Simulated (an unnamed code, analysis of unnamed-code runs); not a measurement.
# V_F (F centre) in LiF (Fm-3m): configuration coordinates (+1/0), part 2 of 2

How strongly does a change of charge at V_F (F centre) couple to the lattice of LiF (Fm-3m)? We take a cell of 64 host atoms with 1 F taken out, with the states relaxed beforehand.

unnamed code; plane-wave PAW DFT, r2SCAN; two charge states of a defect supercell on the line between their minima, with what follows for optical transitions and capture.

So far. Step 3 (Single points along the line): On a common scale the upper curve is charge +1 with an electron at the conduction bottom, so its minimum is set 3.78 eV (gap less level) over that of charge 0. Step 4 (Configuration-coordinate diagram): ΔQ = 1.526 amu½ Å, ΔR = 0.452 Å, so the mode's mass is 11.4 amu.

## Step 4: Configuration-coordinate diagram (continued)

Move from the lower to the upper state's minimum by atom:

```
atom   x (Å)   y (Å)   z (Å)   size
Li27   0.000  -0.001   0.144  0.144
Li25  -0.144   0.000   0.000  0.144
Li28   0.000   0.143   0.000  0.143
Li12   0.000  -0.143   0.000  0.143
Li56   0.143   0.000   0.001  0.143
Li19   0.001   0.000  -0.143  0.143
 F45  -0.055   0.055   0.000  0.078
 F29   0.055   0.000  -0.055  0.078
 F21   0.055   0.000   0.055  0.078
 F52  -0.055   0.000   0.055  0.078
 F14   0.055   0.055   0.000  0.078
 F31   0.000  -0.055  -0.055  0.078
```

## Step 5: Vertical changes of charge, corrected

In an optical transition the ions can't follow, so only the electrons screen the change of charge; place-levels corrects the end points with that in mind.

cc1.vertical.yaml

```yaml
host:
  run: host.point.run
states: [q0_M1.point.run, qp1.point.run, qm1.point.run]
geometry_from:
  q0_M1.point.run: q0_M1.relax_smeared.run
  qp1.point.run: qp1.relax_smeared.run
  qm1.point.run: qm1.relax_smeared.run
  cc1.qp1.l1.run: qp1.relax_smeared.run
  cc1.q0_M1.l0.run: q0_M1.relax_smeared.run
chemical_potentials:
  F:
    energy: -806.855705
    dataset: <sha256 of the dataset>
epsilon: 2.09
static_epsilon: 9.0
vertical:
  - { from: cc1.qp1.l1.run, to: cc1.q0_M1.l1.run, alignment: { sites: { defect_position: [0.25, 0.5, 0.5] } } }
  - { from: cc1.q0_M1.l0.run, to: cc1.qp1.l0.run, alignment: { sites: { defect_position: [0.25, 0.5, 0.5] } } }
```

Launch:

```console
dft place-levels cc1.vertical.yaml -- --threads 4 --pin off --max-ram 14131MiB
```

The log of the run:

```text
[...]
(+1/0) 6.548 eV above the valence edge, 3.779 eV under the conduction edge
(0/-1) 8.189 eV above the valence edge, 2.137 eV under the conduction edge
formation energy of charge +1: +0.907 eV with the Fermi level at the valence edge
formation energy of charge 0: +7.455 eV with the Fermi level at the valence edge
formation energy of charge -1: +15.645 eV with the Fermi level at the valence edge
vertical +1 to 0: -1.905 eV against the conduction edge, +8.421 eV against the valence edge
  from vertical[0].from (cc1.qp1.l1.run) to vertical[0].to (cc1.q0_M1.l1.run): correction +0.802 eV (with +0.000 eV of the moments' energy among images, +0.000 omitted), at epsilon 2.09, the first's at 9; [...]
  one-particle level at charge +1: +7.392 eV over the valence edge, correction -0.371 eV
  of that level: its mesh has one k-point along a cell vector, or a list of points, so that it can be tenths of an eV off: output.eigenstates.nscf_kmesh removes part of the error, and two divisions an axis in kpoints.mp_grid remove most of it
[...]
of states[1] (qp1.point.run): how wide its charge is, is not read beside other atoms or cores, and a band state would take no correction. [...]
  of states[0] (q0_M1.point.run): its only k-point is the zone centre, where a defect's energies can be off by tenths of an eV or more: see "From the zone centre to a mesh" in the quickstart; stability_check_not_made
  of states[2] (qm1.point.run): how wide its charge is, is not read beside other atoms or cores, and a band state would take no correction. [...]
  of vertical[0].from (cc1.qp1.l1.run): its only k-point is the zone centre, where a defect's energies can be off by tenths of an eV or more: see "From the zone centre to a mesh" in the quickstart
  of vertical[0].to (cc1.q0_M1.l1.run): its only k-point is the zone centre, where a defect's energies can be off by tenths of an eV or more: see "From the zone centre to a mesh" in the quickstart; stability_check_not_made
  of vertical[1].from (cc1.q0_M1.l0.run): its only k-point is the zone centre, where a defect's energies can be off by tenths of an eV or more: see "From the zone centre to a mesh" in the quickstart; stability_check_not_made
  of vertical[1].to (cc1.qp1.l0.run): its only k-point is the zone centre, where a defect's energies can be off by tenths of an eV or more: see "From the zone centre to a mesh" in the quickstart
```

Wall time 0.33 s (4 threads of Arm Neoverse V2, shared host).

Vertical changes of charge, corrected (eV). The first two columns give the cost with the electron taken from or given to that edge; the vertical level is the first column, with its sign turned where an electron leaves. One-particle levels count from the valence top, with their correction in brackets; a star marks one that the program finds not clear of the host's bands.

```
charges  cost, electron at the valence top  cost, electron at the conduction bottom  correction  one-particle level, first charge  second charge
+1 to 0                               8.42                                    -1.91        0.80                      7.39 (-0.37)   9.96 (+1.98)
0 to +1                              -4.55                                     5.78        1.04                      6.28 (+0.16)   3.44 (-2.23)
```

## Step 6: What came out

```
level (plus 1/0) above the valence top : 6.55 eV
ΔQ                                     : 1.53 amu½ Å
relaxation energy of charge plus 1     : 1.06 eV
relaxation energy of charge 0          : 0.97 eV
effective phonon of charge 0           : 58 meV
Huang–Rhys factor of charge 0          : 16.6
vertical level, plus 1 to 0            : 8.42 eV above the valence top
vertical level, 0 to plus 1            : 4.55 eV above the valence top
```

**Reading.** A change of charge +1/0 moves the atoms by ΔQ = 1.53 amu½ Å and the cell's lattice takes up 1.06 eV (charge +1) and 0.97 eV (charge 0). From the lower to the upper state's minimum the largest moves are about 0.14 Å, by 6 Li atoms, 2.0 Å from the defect's centre. From the cell's curves alone, an electron falling from the conduction bottom emits at 2.81 eV, and lifting it back takes 4.84 eV. For +1 to 0, the corrected one-particle levels (7.39 and 9.96 eV) miss the vertical level from total energies (8.42 eV) by up to 1.54 eV; r2SCAN's curvature in the occupation and the error of the finite-size corrections both go into that miss. For 0 to +1, the corrected one-particle levels (6.28 and 3.44 eV) miss the vertical level from total energies (4.55 eV) by up to 1.73 eV; r2SCAN's curvature in the occupation and the error of the finite-size corrections both go into that miss. With the corrections the emission is 1.91 eV, not 2.81: the difference comes from what the ions beyond the cell would take up later and the corrections and alignments at the two structures. Ions beyond the cell can't answer the change of charge, so relaxation energies and S on the line, which come from uncorrected cell energies, are too small in ionic hosts, in small cells by a factor that can pass two. The runs told in this session's steps took 3.3 min of wall time together, on 4 threads. Keep in mind: sampling at the zone centre alone can move energies of charged and open-shell states by tenths of an eV or more in cells of this size; the images are only 8.0 Å apart; r2SCAN makes the gap too small and tends to spread out bound carriers.

[Logs are printed without paths, hosts, clocks, repeated set-up lines and the standing remarks that a program may print on its own settings, such as how far it seeks lower states.]

[Hosts, paths, dates, database ids (printed as entryN), source tags and the programs' standing remarks are cut or masked in the printed files.]

[For some hosts the program warned that the k-mesh of the response run may be too coarse for force constants and the static dielectric constant; such warnings are not shown here.]
